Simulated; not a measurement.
Entries from a set of simulations; values are calculated unless marked as measured.

## Relaxing amorphous carbon (146 atoms)

The cell holds 146 atoms: 146 C. Its edges and angles: a = 9.671 Å, b = 9.671 Å, c = 9.671 Å, α = 90.0°, β = 90.0°, γ = 90.0°. 146 atoms (146 C) placed at random at 3.22 g/cm^3, melted at 6000 K for 10 ps at fixed volume with the Tersoff potential (Tersoff, Phys. Rev. B 39, 5566 (1989)). Quenched from 6000 K to 500 K at 100 K/ps and fixed volume, annealed at 2100 K for 50 ps, held 5 ps.; then relaxed.

- method: Kohn-Sham DFT, PBE, PAW (set soft_2), plane waves
- program: unnamed code
- settings of one run: cutoff 420 eV, 2×2×2 k-mesh, Fermi-Dirac occupations, smearing width 0.025 eV
- cost: 3 runs, 16 min in all on 8 threads of Arm Neoverse V2, shared host (the runs of this entry)
- notes: The program’s warnings: slots ram shed. 12 levels are partly filled, by over 2 % (on the run’s k-points): no clear gap opens at this level. Levels of broken or missing bonds inside a gap of the host would look the same.
- energy change in the relaxation: -250.7 meV/atom
- r.m.s. displacement: 0.265 Å
- largest displacement: 0.642 Å
- free energy per atom: -250.1573 eV/atom
- pressure: 14.96 GPa
- r.m.s. force component: 0.00565 eV/Å
- wall time of the 3 DFT runs: 16 min

Relaxation lowers the energy by 251 meV/atom and moves atoms by 0.27 Å r.m.s.; the r.m.s. force component goes from 1.5 to 0.0056 eV/Å, the pressure goes from 20 to 15 GPa. By the final cutoffs 1 of 243 bonded pairs parted and 24 joined. First to last step the energy falls by 36.602 eV; the largest move, 0.64 Å, is that of C26.

[Hosts, paths, dates, database ids (printed as entryN), source tags and the programs' standing remarks are cut or masked in the printed files.]
